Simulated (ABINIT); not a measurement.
# CsI (Pm-3m): a self-consistent loop beyond G0W0, cycle by cycle

Wanted: G0W0 and self-consistent gaps of CsI (Pm-3m), with the cost of the cycles.

Main program and level: ABINIT 10.8.3; LDA and many-body steps on it, plane waves.

**1. Starting point**

It takes space group Pm-3m (No. 221, cubic). The conventional cell has a = 4.567 Å, b = 4.567 Å, c = 4.567 Å, α = 90.00°, β = 90.00°, γ = 90.00°. Cs has 8 I at 3.95 Å nearest. Nearest to I lie 8 Cs at 3.95 Å. Farther neighbours and most contacts between anions are not listed.

The cell and positions come from the Crystallography Open Database and are kept as given unless a step says otherwise. Spin-orbit coupling is left out unless a step names it.

**2. Empty states on the mesh, 2×2×2 mesh, 77 bands**

This step: ABINIT 10.8.3; DFT, LDA, plane waves, norm-conserving pseudopotentials.

The sums over transitions need many empty states on a uniform mesh; this step solves for them.

Contents of run.abi:

```
acell 3*1.0 Angstrom
rprim 
  4.566700000000 0.000000000000 0.000000000000
  0.000000000000 4.566700000000 0.000000000000
  0.000000000000 0.000000000000 4.566700000000
ntypat 2
znucl 55 53
natom 2
typat 1 2
xred 
  0.000000000000 0.000000000000 0.000000000000
  0.500000000000 0.500000000000 0.500000000000
pp_dirpath "pseudos"
pseudos "Cs.upf, I.upf"
ecut 31
ngkpt 2 2 2
nshiftk 1
shiftk 0 0 0
kptopt 1
chksymbreak 0
iscf -2
irdden 1
istwfk *1
nband 77
nbdbuf 6
tolwfr 1e-09
nstep 60
prtvol 0
indata_prefix "in"
outdata_prefix "out"
tmpdata_prefix "tmp"
```

Command:

```sh
OMP_NUM_THREADS=1 mpirun -n 4 abinit run.abi > log
```

Numbers of over 12 decimals in the logs are rounded to 6 here.

The log of the run:

```text
.Version 10.8.3 of ABINIT. v10.8.2 released Aug 2026.

 Symmetries : space group Pm -3 m (#221); Bravais cP (primitive cubic)
[... echo of the input left out ...]
== DATASET  1 ==================================================================
-   mpi_nproc: 4, omp_nthreads: 1 (-1 if OMP is not activated)

--- !DatasetInfo
iteration_state: {dtset: 1, }
dimensions: {natom: 2, nkpt: 4, mband: 77, nsppol: 1, nspinor: 1, nspden: 1, mpw: 5400, }
cutoff_energies: {ecut:  31.0, pawecutdg:  -1.0, }
[...]
1.21049    1.21049    1.23149    1.23149    1.23149    1.25719    1.25719    1.30761
   1.30761    1.30761    1.31971    1.31971    1.31971    1.32429    1.35061    1.43760
   1.43760    1.46820    1.46836    1.46849    1.48482
 prteigrs : prtvol=0 or 1, do not print more k-points.

== END DATASET(S) ==============================================================
================================================================================

 -outvars: echo values of variables after computation  --------
            nband          77
             nkpt           4
          spgroup         221
 [... the other variables as echoed above ...]

 Calculation completed.
```

It took 17 s on 4 MPI ranks of Intel Xeon Platinum 8375C at 2.90GHz (Ice Lake), shared host; peak memory 0.33 GiB; 68 s of CPU time.

Numbers from this step:

```
gap                                                           : 3.524 eV
k of the valence top                                          : 0.5, 0.5, 0
k of the conduction bottom                                    : 0, 0, 0
least direct gap                                              : 3.612 eV
k points computed                                             : 4
lowest point of the top converged band, above the valence top : 35.53 eV
```

On this mesh the gap is 3.524 eV.

The density comes from a self-consistent run that is not shown.

**3. Screening, 2×2×2 mesh, 71 bands, screening to 106.1 eV**

The RPA dielectric matrix is built and inverted for each q.

This step: RPA screening on LDA, plane waves, norm-conserving pseudopotentials.

run.abi: that of step 2 with these lines changed.

```diff
@@ -20,10 +20,11 @@
 chksymbreak 0
-iscf -2
-irdden 1
 istwfk *1
-nband 77
-nbdbuf 6
-tolwfr 1e-09
-nstep 60
-prtvol 0
+occopt 1
+irdwfk 1
+optdriver 3
+nband 71
+ecuteps 3.9
+inclvkb 2
+awtr 1
+symchi 1
 indata_prefix "in"
```

The log of the run:

```text
.Version 10.8.3 of ABINIT. v10.8.2 released Aug 2026.

 Symmetries : space group Pm -3 m (#221); Bravais cP (primitive cubic)
[... echo of the input left out ...]
== DATASET  1 ==================================================================
-   mpi_nproc: 4, omp_nthreads: 1 (-1 if OMP is not activated)

--- !DatasetInfo
iteration_state: {dtset: 1, }
dimensions: {natom: 2, nkpt: 4, mband: 71, nsppol: 1, nspinor: 1, nspden: 1, mpw: 5400, }
cutoff_energies: {ecut:  31.0, pawecutdg:  -1.0, }
electrons: {nelect:   1.60000000E+01, charge:   0.00000000E+00, occopt:   1.00000000E+00, tsmear:   1.00000000E-02, }

 SCREENING: Calculation of the susceptibility and dielectric matrices

 Based on a program developped by R.W. Godby, V. Olevano, G. Onida, and L. Reining.
 Incorporated in ABINIT by V. Olevano, G.-M. Rignanese, and M. Torrent.
.Using double precision arithmetic ; gwpc =  8

[... cell and pseudopotentials left out ...]
--------------------------------------------------------------------------------

 ==== K-mesh for the wavefunctions ====
 Number of points in the irreducible wedge :     4
[... list of points left out ...]
 Together with 48 symmetry operations and time-reversal symmetry
 yields     8 points in the full Brillouin Zone.

 ==== Q-mesh for the screening function ====
 Number of points in the irreducible wedge :     4
[... list of points left out ...]
 Together with 48 symmetry operations and time-reversal symmetry
 yields     8 points in the full Brillouin Zone.

 setmesh: FFT mesh size selected  =    30x   30x   30
          total number of points  =        27000

 vcoul_init : cutoff-mode = AUXILIARY_FUNCTION
 q-points for optical limit:   1
     1)      0.000010    0.000020    0.000030

- screening: taking advantage of time-reversal symmetry
- Maximum band index for partially occupied states nbvw = 8
- Remaining bands to be divided among processors   nbcw = 63
- Number of bands treated by each node ~15

 Number of electrons calculated from density =   16.0000; Expected =   16.0000
 average of density, n =  0.024895
 r_s =    2.1245
 omega_plasma =   15.2200 [eV]

 calculating chi0 at frequencies [eV] :
  1    0.000000E+00    0.000000E+00
  2    0.000000E+00    1.521996E+01

--------------------------------------------------------------------------------
  q-point number  1        q = ( 0.000000, 0.000000, 0.000000) [r.l.u.]
--------------------------------------------------------------------------------
[... chi0 elements left out ...]
 For q-point:  0.000010 0.000020 0.000030
  dielectric constant =   4.3845
  dielectric constant without local fields =   5.2101

  Average fulfillment of the sum rule on Im[epsilon] for q-point    1 :     77.37  [%]
[... wings left out ...]
  q-point number  2        q = ( 0.500000, 0.000000, 0.000000) [r.l.u.]
--------------------------------------------------------------------------------
[... chi0 elements left out ...]
  Average fulfillment of the sum rule on Im[epsilon] for q-point    2 :     89.28  [%]

 [... 2 further q-points ...]
```

Elapsed: 6.2 s, on 4 MPI ranks; peak memory 0.64 GiB.

This step gave:

| Quantity | Value |
| --- | --- |
| ε∞ with local fields, on this mesh, along the program's q direction | 4.385 |
| the same without local fields | 5.210 |
| plasma frequency | 15.22 eV |
| plane waves in the screening matrix | 251 |

Local fields lower ε∞ by 16 %. On a Γ-centred mesh this coarse the value itself is usually too large, while a short band sum pulls it down.

**4. G0W0**

The self-energy is evaluated for the states that the input lists, and the levels follow from it, in one-shot runs by the linearised quasiparticle equation.

This step: G0W0 on LDA, plane waves, norm-conserving pseudopotentials.

run.abi: that of step 3 with these lines changed.

```diff
@@ -23,8 +23,17 @@
 irdwfk 1
-optdriver 3
+optdriver 4
 nband 71
+gwcalctyp 0
+ecutsigx 31
+symsigma 1
+nkptgw 2
+kptgw 
+  0.5000000000 0.5000000000 0.0000000000
+  0.0000000000 0.0000000000 0.0000000000
+bdgw 
+  6 10
+  6 11
 ecuteps 3.9
-inclvkb 2
-awtr 1
-symchi 1
+irdscr 1
+ppmodel 1
 indata_prefix "in"
```

The log of the run:

```text
.Version 10.8.3 of ABINIT. v10.8.2 released Aug 2026.

 Symmetries : space group Pm -3 m (#221); Bravais cP (primitive cubic)
[... echo of the input left out ...]
== DATASET  1 ==================================================================
-   mpi_nproc: 4, omp_nthreads: 1 (-1 if OMP is not activated)

--- !DatasetInfo
iteration_state: {dtset: 1, }
dimensions: {natom: 2, nkpt: 4, mband: 71, nsppol: 1, nspinor: 1, nspden: 1, mpw: 5400, }
cutoff_energies: {ecut:  31.0, pawecutdg:  -1.0, }
electrons: {nelect:   1.60000000E+01, charge:   0.00000000E+00, occopt:   1.00000000E+00, tsmear:   1.00000000E-02, }

 SIGMA: Calculation of the GW corrections

 Based on a program developped by R.W. Godby, V. Olevano, G. Onida, and L. Reining.
 Incorporated in ABINIT by V. Olevano, G.-M. Rignanese, and M. Torrent.
.Using double precision arithmetic ; gwpc =  8

[... cell and pseudopotentials left out ...]
--------------------------------------------------------------------------------

 ==== K-mesh for the wavefunctions ====
 Number of points in the irreducible wedge :     4
[... list of points left out ...]
 Together with 48 symmetry operations and time-reversal symmetry
 yields     8 points in the full Brillouin Zone.

 ==== Q-mesh for screening function ====
 Number of points in the irreducible wedge :     4
[... list of points left out ...]
 Together with 48 symmetry operations and time-reversal symmetry
 yields     8 points in the full Brillouin Zone.

 vcoul_init : cutoff-mode = AUXILIARY_FUNCTION
 q-points for optical limit:   1
     1)      0.000010    0.000020    0.000030
 setmesh: FFT mesh size selected  =    45x   45x   45
          total number of points  =        91125

 Number of electrons calculated from density =   16.0000; Expected =   16.0000
 average of density, n =  0.024895
 r_s =    2.1245
 omega_plasma =   15.2200 [eV]

 === KS Band Gaps ===
  >>>> For spin  1
   Minimum direct gap =   3.6119 [eV], located at k-point      :   0.0000  0.0000  0.0000
   Fundamental gap    =   3.5238 [eV], Top of valence bands at :   0.5000  0.5000  0.0000
                                       Bottom of conduction at :   0.0000  0.0000  0.0000
 SIGMA fundamental parameters:
 PLASMON POLE MODEL  1
 number of plane-waves for SigmaX                 5257
 number of plane-waves for SigmaC and W            251
 number of plane-waves for wavefunctions          5257
 number of bands                                    71
 number of independent spin polarizations            1
 number of spinorial components                      1
 number of k-points in IBZ                           4
 number of q-points in IBZ                           4
 number of symmetry operations                      48
 number of k-points in BZ                            8
 number of q-points in BZ                            8
 number of frequencies for dSigma/dE                 9
 frequency step for dSigma/dE [eV]                0.25
 number of omega for Sigma on real axis              0
 max omega for Sigma on real axis  [eV]           0.00
 zcut for avoiding poles [eV]                     0.10

 EPSILON^-1 parameters (SCR file):
 dimension of the eps^-1 matrix on file            251
 dimension of the eps^-1 matrix used               251
 number of plane-waves for wavefunctions          5257
 number of bands                                    71
 number of q-points in IBZ                           4
 number of frequencies                               2
 number of real frequencies                          1
 number of imag frequencies                          1

 matrix elements of self-energy operator (all in [eV])

 Perturbative Calculation

--- !SelfEnergy_ee
iteration_state: {dtset: 1, }
kpoint     : [   0.500,    0.500,    0.000, ]
spin       : 1
KS_gap     :    4.002
QP_gap     :    5.735
Delta_QP_KS:    1.733
data: !SigmaeeData |
     Band     E0 <VxcDFT>   SigX SigC(E0)      Z dSigC/dE  Sig(E)    E-E0       E
        6   0.350 -10.663 -13.698   1.980   0.799  -0.252 -11.505  -0.842  -0.492
        7   0.350 -10.663 -13.698   1.980   0.799  -0.252 -11.505  -0.842  -0.492
        8   1.222 -11.107 -14.121   2.043   0.799  -0.251 -11.883  -0.776   0.446
        9   5.224  -7.252  -2.994  -3.107   0.831  -0.203  -6.295   0.957   6.181
       10   5.954  -7.778  -3.378  -3.101   0.832  -0.202  -6.698   1.080   7.035

--- !SelfEnergy_ee
iteration_state: {dtset: 1, }
kpoint     : [   0.000,    0.000,    0.000, ]
spin       : 1
KS_gap     :    3.612
QP_gap     :    5.415
Delta_QP_KS:    1.803
data: !SigmaeeData |
     Band     E0 <VxcDFT>   SigX SigC(E0)      Z dSigC/dE  Sig(E)    E-E0       E
        6   1.133 -11.097 -14.092   2.019   0.799  -0.251 -11.877  -0.780   0.354
        7   1.133 -11.097 -14.092   2.019   0.799  -0.251 -11.877  -0.780   0.354
        8   1.133 -11.097 -14.092   2.019   0.799  -0.251 -11.877  -0.780   0.354
        9   4.745  -7.332  -2.931  -3.176   0.835  -0.197  -6.309   1.024   5.769
       10   5.209  -7.250  -3.012  -3.083   0.830  -0.204  -6.291   0.959   6.168
       11   5.209  -7.250  -3.012  -3.083   0.830  -0.204  -6.291   0.959   6.168

== END DATASET(S) ==============================================================
================================================================================

 -outvars: echo values of variables after computation  --------
           etotal      0.0000000000E+00
            nband          71
             nkpt           4
          spgroup         221
 [... the other variables as echoed above ...]

 Calculation completed.
```

Wall time 6.6 s (4 MPI ranks); peak memory 0.64 GiB.

This step gave:

| Quantity | Value |
| --- | --- |
| G0W0 gap on the points computed | 5.323 eV |
| starting gap on the mesh | 3.524 eV |
| k of the valence top | 0.5, 0.5, 0 |
| k of the conduction bottom | 0, 0, 0 |
| Z at the valence top | 0.799 |
| Z at the conduction bottom | 0.835 |
| least direct G0W0 gap on the computed points | 5.415 eV |

The gap on the mesh goes from 3.52 eV to 5.32 eV, a correction of +1.80 eV.

(Continued in part 2 of 2.)

[Paths, hosts, dates, memory and timing lines, banners, echoed tables and standing remarks are left out of the program output.]

[Logs are printed without paths, hosts, clocks, repeated set-up lines and the standing remarks that a program may print on its own settings, such as how far it seeks lower states.]

[Runs of the session that timed out or met a known fault of the program may be left out.]

[Hosts, paths, dates, database ids (printed as entryN), source tags and the programs' standing remarks are cut or masked in the printed files.]

[G0W0 gaps are taken among the corrected bands and points alone; a level outside them can change the order at an edge.]

[Where the unnamed code stands beside ABINIT at settings called matched, ABINIT's density can come from a denser mesh and the files from another edition; pairs whose starting gaps differed by over 0.03 eV were left out, so agreement reads better than it is.]
